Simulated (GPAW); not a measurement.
## CaF2 (Fluorite): optical spectrum from first principles

Aim: the dielectric function of CaF2 (Fluorite), and the optical constants that follow from it.

Main program and level: GPAW 26.7.0; DFT, PBE, plane-wave PAW (GPAW data sets), scalar-relativistic, RPA, optical limit.

## Step 1: Set-up

The structure is cubic, space group Fm-3m (No. 225). Conventional cell: a = 5.462 Å, b = 5.462 Å, c = 5.462 Å, α = 90.00°, β = 90.00°, γ = 90.00°. Nearest to Ca lie 8 F at 2.37 Å. F has 4 Ca at 2.37 Å nearest. Farther neighbours and most contacts between anions are not listed.

## Step 2: Ground state

First the ground state: is it a metal or has it a gap?

This step: DFT, PBE, plane-wave PAW (GPAW data sets), scalar-relativistic, ground state (GPAW 26.7.0).

gs.py reads:

```python
from ase import Atoms
from ase.dft.bandgap import bandgap
from gpaw import GPAW, PW, FermiDirac

atoms = Atoms(['Ca', 'F', 'F'],
              cell=[[0.000000000000, 2.731000000000, 2.731000000000],
                    [2.731000000000, 0.000000000000, 2.731000000000],
                    [2.731000000000, 2.731000000000, 0.000000000000]],
              scaled_positions=[[0.000000000000, 0.000000000000, 0.000000000000],
                                [0.750000000000, 0.750000000000, 0.750000000000],
                                [0.250000000000, 0.250000000000, 0.250000000000]],
              pbc=[True, True, True])
atoms.calc = GPAW(mode=PW(550), xc='PBE', kpts={'size': (8, 8, 8), 'gamma': True},
                  occupations=FermiDirac(0.05), maxiter=150, txt='gs.txt')
print('energy (eV)', atoms.get_potential_energy())
print('Fermi level (eV)', atoms.calc.get_fermi_level())
print('valence electrons', atoms.calc.get_number_of_electrons())
print('gap (eV)', bandgap(atoms.calc, output=None)[0])
print('direct gap (eV)', bandgap(atoms.calc, direct=True, output=None)[0])
atoms.calc.write('gs.gpw')
```

Launch:

```
OMP_NUM_THREADS=1 python gs.py
```

Numbers of over 12 decimals in the logs are rounded to 6 here.

The log of the run:

```text
__  _  _
 | _ |_)|_||  |
 |__||  | ||/\| - 26.7.0

Versions:
  Python: 3.12.14
  ASE:    3.29.0
  Numpy:  2.5.5
  Scipy:  1.18.1
  Libxc:  7.0.0

Input parameters:
  mode=PW(ecut=550.0),
  kpts=MonkhorstPack(size=(8, 8, 8), gamma=True),
  maxiter=150,
  occupations=Occupations(name='fermi-dirac', width=0.05, fixmagmom=False),
  xc=XC(name='PBE')

Diagonalizing LCAO Hamiltonian
Converting LCAO to pw mode

                    F

           F

       Ca

Atoms  # Å, Bohr magnetons
|   | symbol |        x |        y |        z |    initial magnetic moments |
| 0 |     Ca | 0.000000 | 0.000000 | 0.000000 | ( 0.0000,  0.0000,  0.0000) |
| 1 |      F | 4.096500 | 4.096500 | 4.096500 | ( 0.0000,  0.0000,  0.0000) |
| 2 |      F | 1.365500 | 1.365500 | 1.365500 | ( 0.0000,  0.0000,  0.0000) |

Unit cell  # Å
| periodic |        x |        y |        z |  lengths |    angles |
|      yes | 0.000000 | 2.731000 | 2.731000 | 3.862217 | 60.000000 |
|      yes | 2.731000 | 0.000000 | 2.731000 | 3.862217 | 60.000000 |
|      yes | 2.731000 | 2.731000 | 0.000000 | 3.862217 | 60.000000 |

Number of symmetries: 48
Symmetry operations  # r_c * U_cc + t_c -> r_c
|    | kind |            matrix            |
|  0 |  σ   |  1, 0, 0,  1, 0,-1,  1,-1, 0 |
|  1 |  C2  |  1, 0, 0,  1,-1, 0,  1, 0,-1 |
|  2 |  E   |  1, 0, 0,  0, 1, 0,  0, 0, 1 |
|  3 |  σ   |  1, 0, 0,  0, 0, 1,  0, 1, 0 |
|  4 |  C4  |  1, 0,-1,  1, 0, 0,  1,-1, 0 |
|  5 |  S6  |  1, 0,-1,  1,-1, 0,  1, 0, 0 |
|  6 |  σ   |  1, 0,-1,  0, 1,-1,  0, 0,-1 |
|  7 |  C3  |  1, 0,-1,  0, 0,-1,  0, 1,-1 |
|  8 |  S6  |  1,-1, 0,  1, 0, 0,  1, 0,-1 |
|  9 |  C4  |  1,-1, 0,  1, 0,-1,  1, 0, 0 |
| 10 |  C3  |  1,-1, 0,  0,-1, 1,  0,-1, 0 |
| 11 |  σ   |  1,-1, 0,  0,-1, 0,  0,-1, 1 |
| 12 |  σ   |  0, 1, 0,  1, 0, 0,  0, 0, 1 |
| 13 |  C4  |  0, 1, 0,  0, 1,-1, -1, 1, 0 |
| 14 |  C3  |  0, 1, 0,  0, 0, 1,  1, 0, 0 |
| 15 |  S6  |  0, 1, 0, -1, 1, 0,  0, 1,-1 |
| 16 |  C2  |  0, 1,-1,  1, 0,-1,  0, 0,-1 |
| 17 |  σ   |  0, 1,-1,  0, 1, 0, -1, 1, 0 |
| 18 |  S4  |  0, 1,-1,  0, 0,-1,  1, 0,-1 |
| 19 |  C4  |  0, 1,-1, -1, 1, 0,  0, 1, 0 |
| 20 |  C3  |  0, 0, 1,  1, 0, 0,  0, 1, 0 |
| 21 |  σ   |  0, 0, 1,  0, 1, 0,  1, 0, 0 |
| 22 |  S6  |  0, 0, 1,  0,-1, 1, -1, 0, 1 |
| 23 |  C4  |  0, 0, 1, -1, 0, 1,  0,-1, 1 |
| 24 |  S4  |  0, 0,-1,  1, 0,-1,  0, 1,-1 |
| 25 |  C3  |  0, 0,-1,  0, 1,-1,  1, 0,-1 |
| 26 |  C2  |  0, 0,-1,  0,-1, 0, -1, 0, 0 |
| 27 |  S6  |  0, 0,-1, -1, 0, 0,  0,-1, 0 |
| 28 |  S4  |  0,-1, 1,  1,-1, 0,  0,-1, 0 |
| 29 |  C4  |  0,-1, 1,  0, 0, 1, -1, 0, 1 |
| 30 |  C2  |  0,-1, 1,  0,-1, 0,  1,-1, 0 |
| 31 |  σ   |  0,-1, 1, -1, 0, 1,  0, 0, 1 |
| 32 |  C3  |  0,-1, 0,  1,-1, 0,  0,-1, 1 |
| 33 |  S6  |  0,-1, 0,  0, 0,-1, -1, 0, 0 |
| 34 |  S4  |  0,-1, 0,  0,-1, 1,  1,-1, 0 |
| 35 |  C2  |  0,-1, 0, -1, 0, 0,  0, 0,-1 |
| 36 |  C2  | -1, 1, 0,  0, 1, 0,  0, 1,-1 |
| 37 |  S6  | -1, 1, 0,  0, 1,-1,  0, 1, 0 |
| 38 |  S4  | -1, 1, 0, -1, 0, 1, -1, 0, 0 |
| 39 |  C3  | -1, 1, 0, -1, 0, 0, -1, 0, 1 |
| 40 |  S6  | -1, 0, 1,  0, 0, 1,  0,-1, 1 |
| 41 |  C2  | -1, 0, 1,  0,-1, 1,  0, 0, 1 |
| 42 |  C3  | -1, 0, 1, -1, 1, 0, -1, 0, 0 |
| 43 |  S4  | -1, 0, 1, -1, 0, 0, -1, 1, 0 |
| 44 |  C2  | -1, 0, 0,  0, 0,-1,  0,-1, 0 |
| 45 |  i   | -1, 0, 0,  0,-1, 0,  0, 0,-1 |
| 46 |  σ   | -1, 0, 0, -1, 1, 0, -1, 0, 1 |
| 47 |  C2  | -1, 0, 0, -1, 0, 1, -1, 1, 0 |

BZ-sampling:
  Number of BZ points: 512
  Number of IBZ points: 29

  Monkhorst-Pack size: [8, 8, 8]
  Monkhorst-Pack shift: [0.0625, 0.0625, 0.0625]

K-points  # in reciprocal-cell coordinates
|     |                                coordinates |     weight |
|   0 | (  0.00000000,   0.00000000,   0.00000000) | 0.00195312 |
|   1 | (  0.12500000,   0.12500000,   0.00000000) | 0.01171875 |
|   2 | (  0.12500000,   0.12500000,   0.12500000) | 0.01562500 |
|   3 | (  0.25000000,   0.12500000,   0.12500000) | 0.02343750 |
|   4 | (  0.25000000,   0.25000000,   0.00000000) | 0.01171875 |
|   5 | (  0.25000000,   0.25000000,   0.12500000) | 0.04687500 |
|   6 | (  0.25000000,   0.25000000,   0.25000000) | 0.01562500 |
|   7 | (  0.37500000,   0.25000000,  -0.37500000) | 0.04687500 |
|   8 | (  0.37500000,   0.25000000,   0.12500000) | 0.04687500 |
|   9 | (  0.37500000,   0.25000000,   0.25000000) | 0.04687500 |
| ... |                                            |            |
|  28 | (  0.50000000,   0.50000000,   0.50000000) | 0.00781250 |

Plane wave coefficients: 1243
Cutoff: 550.0 eV

Spin-components: 1 (collinear spins)
Bands:           13
Projectors:      15
Spin-degeneracy: 2
Datatype:        complex128

Parallelization:
  kpt:    1
  domain: 1
  band:   1

Density:
  Valence electrons: 24.0
  Components: 1
  Grid points: [21 21 21]
  Charge: 0.0  # |e|

Potential:
  Grid points: [21 21 21]

species:
  Ca:
    name:    Calcium
    id:
    Z:       20.0
    valence: 10
    core:    10
    charge:  0.0  # [|e|]
    compensation charges:
      type: gauss
      rc: 0.37  # [Å]
      lmax: 2
    cutoffs:
      filter: 2.10  # [Å]
      core: 1.17  # [Å]
    projectors
    | kind |    occ | energy [eV] | rcut [Å] |
    |   3s |  2.000 |     -47.086 |    1.175 |
    |   4s |  2.000 |      -3.766 |    1.175 |
    |   3p |  6.000 |     -28.008 |    1.154 |
    |    p |        |      -0.797 |    1.154 |
    |    d |        |       0.000 |    0.937 |

    Using partial waves for Ca as LCAO basis

  F:
    name:    Fluorine
    id:
    Z:       9.0
    valence: 7
    core:    2
    charge:  0.0  # [|e|]
    compensation charges:
      type: gauss
      rc: 0.20  # [Å]
      lmax: 2
    cutoffs:
      filter: 1.14  # [Å]
      core: 0.74  # [Å]
    projectors
    | kind |    occ | energy [eV] | rcut [Å] |
    |   2s |  2.000 |     -29.898 |    0.635 |
    |   2p |  5.000 |     -11.110 |    0.635 |
    |    s |        |      -2.687 |    0.635 |
    |    p |        |      16.102 |    0.635 |
    |    d |        |       0.000 |    0.635 |

    Using partial waves for F as LCAO basis

Reference energy: -23939.030803  # eV

eigensolver:
  PPCG
  Converge bands: occupied
  niter=2

density mixing:
  MSR1-Mixer
  Pratt-step length: 0.05
  Maximum mixing coefficient: 0.75
  Old densities: 10
  SVD Regularization: 0.005
  Good broyden scale: 1.0
  Trust region scale: 1.0
  Backstep threshold: 4.0
  History deletion threshold: 6.0
  Fourier metric: weight=20.0, sigma=0.015

occupation numbers:
  Fermi-Dirac:
    width: 0.0500  # eV

poisson solver:
  ecut: 4400.0  # eV

xc functional:
  name: PBE with 2 nearest neighbor stencil

convergence criteria:
- Maximum [total energy] change in last 3 cyles: 0.0005 eV / valence electron
- Maximum integral of absolute [dens]ity change: 0.0001 electrons / valence electron
- Maximum integral of absolute [eigenst]ate change: 4e-08 eV^2 / valence electron
maximum number of iterations: 150

SCF iterations
|iter     |      energy | eigst |  dens |
|iter:   1||  -18.004033 | -0.02 |       |
|iter:   2||  -17.793939 | -1.64 | -1.13 |
|iter:   3||  -17.193449 | -0.37 | -1.17 |
|iter:   4||  -17.227360 | -2.32 | -1.58 |
|iter:   5||  -17.246226 | -3.19 | -1.89 |
|iter:   6||  -17.246583 | -4.35 | -2.88 |
|iter:   7||  -17.246628c| -5.57 | -3.29 |
|iter:   8||  -17.246628c| -6.68 | -4.34c|
|iter:   9||  -17.246628c| -8.05c| -4.90c|

Converged in 9 steps
SCF loop duration: 9.008 s (1.001 s/step)
Energy contributions relative to reference atoms: (reference = -23939.030803)

Energy contributions:
  Kinetic:          21.934512
  Coulomb:         -20.216886
  Zero:             -0.126657
  External:          0.000000
  Xc:              -18.837598
  Entropy:          -0.000000
  Spinorbit:         0.000000
  ----------------------------
  Free energy:     -17.246628
  Extrapolated:    -17.246628

dipole moment: (-18.015351, -18.015351, -18.015351)  # |e|*Ang

Fermi level: 3.258
Eigenvalues  # (at kpt = [0.000, 0.000, 0.000])
| band index |      eig [eV] | occ [0-2] |
|          0 |       -35.067 |     2.000 |
|        ... |               |           |
|          4 |       -16.032 |     2.000 |
|          5 |       -16.032 |     2.000 |
|          6 |        -1.131 |     2.000 |
|          7 |        -1.130 |     2.000 |
|          8 |        -1.130 |     2.000 |
|          9 |         0.707 |     2.000 |
|         10 |         0.708 |     2.000 |
|         11 |         0.708 |     2.000 |
|         12 |         8.247 |     0.000 |

Gap: 7.278 eV
Transition (v -> c):
  (s=0, k=24, n=11, [0.50, 0.50, 0.00]) -> (s=0, k=0, n=12, [0.00, 0.00, 0.00])
Direct/indirect transitions are different
Direct gap: 7.538 eV
Transition at: (s=0, k=0, n=11, [0.00, 0.00, 0.00])

--- standard output ---
energy (eV) -17.246628
Fermi level (eV) 3.257821
valence electrons 24.0
gap (eV) 7.277998
direct gap (eV) 7.538480
```

The job ended after 11 s (1 thread of Arm Neoverse V1, shared host; peak memory 0.16 GiB).

Read-outs, printed or worked out from the files:

| Property | Result |
| --- | --- |
| energy | -17.25 eV |
| Fermi energy | 3.258 eV |
| gap on the k-mesh | 7.278 eV |
| direct gap on the mesh | 7.538 eV |
| electrons | 24 |

There is a gap, 7.28 eV on this mesh (points off the mesh can give less), so no carriers' term is needed.

## Step 3: Bands for the response

The response needs many more empty bands than the density does.

This step: DFT, PBE, plane-wave PAW (GPAW data sets), scalar-relativistic, bands at fixed density (GPAW 26.7.0).

nscf.py reads:

```python
from ase.dft.bandgap import bandgap
from gpaw import GPAW, FermiDirac

calc = GPAW('gs.gpw').fixed_density(kpts={'size': (9, 9, 9), 'gamma': True}, nbands=43, convergence={'bands': 37},
                                    occupations=FermiDirac(0.001), txt='nscf.txt')
print('gap (eV)', bandgap(calc, output=None)[0])
print('direct gap (eV)', bandgap(calc, direct=True, output=None)[0])
print('top band over the Fermi level (eV)', min(calc.get_eigenvalues(kpt=k)[36] for k in range(len(calc.get_ibz_k_points()))) - calc.get_fermi_level())
calc.write('full.gpw', mode='all')
```

Launch:

```
OMP_NUM_THREADS=1 python nscf.py
```

The log of the run:

```text
Diagonalizing LCAO Hamiltonian
Converting LCAO to pw mode
convergence criteria:
- Maximum integral of absolute [eigenst]ate change: 4e-08 eV^2 / valence electron
maximum number of iterations: 150

SCF iterations
|iter     |      energy | eigst |  dens |
|iter:   1||             | +3.55 |       |
|iter:   2||             | +2.06 |       |
|iter:   3||             | +1.06 |       |
|iter:   4||             | +0.01 |       |
|iter:   5||             | -1.00 |       |
|iter:   6||             | -1.98 |       |
|iter:   7||             | -2.93 |       |
|iter:   8||             | -3.78 |       |
|iter:   9||             | -4.67 |       |
|iter:  10||             | -5.46 |       |
|iter:  11||             | -6.37 |       |
|iter:  12||             | -7.31 |       |
|iter:  13||             | -8.09c|       |
SCF steps: 13
  __  _  _
 | _ |_)|_||  |
 |__||  | ||/\| - 26.7.0

Versions:
  Python: 3.12.14
  ASE:    3.29.0
  Numpy:  2.5.5
  Scipy:  1.18.1
  Libxc:  7.0.0

Input parameters:
  mode=PW(ecut=550.0),
  convergence={'bands': 37},
  gpts=array([21, 21, 21]),
  kpts=MonkhorstPack(size=(9, 9, 9), gamma=True),
  maxiter=150,
  nbands=43,
  occupations=Occupations(name='fermi-dirac', width=0.001, fixmagmom=False),
  parallel={},
  xc=XC(name='PBE')

--- standard output ---
gap (eV) 7.296089
direct gap (eV) 7.538480
top band over the Fermi level (eV) 34.503110
```

It took 46 s on 1 thread; peak memory 0.2 GiB.

Read-outs, printed or worked out from the files:

| Item | Value |
| --- | --- |
| gap on the k-mesh | 7.296 eV |

(Continued in part 2 of 2.)

[Machine, clock and banner lines and Python warnings are left out of the logs.]

[Logs are printed without paths, hosts, clocks, repeated set-up lines and the standing remarks that a program may print on its own settings, such as how far it seeks lower states.]

[Hosts, paths, dates, database ids (printed as entryN), source tags and the programs' standing remarks are cut or masked in the printed files.]
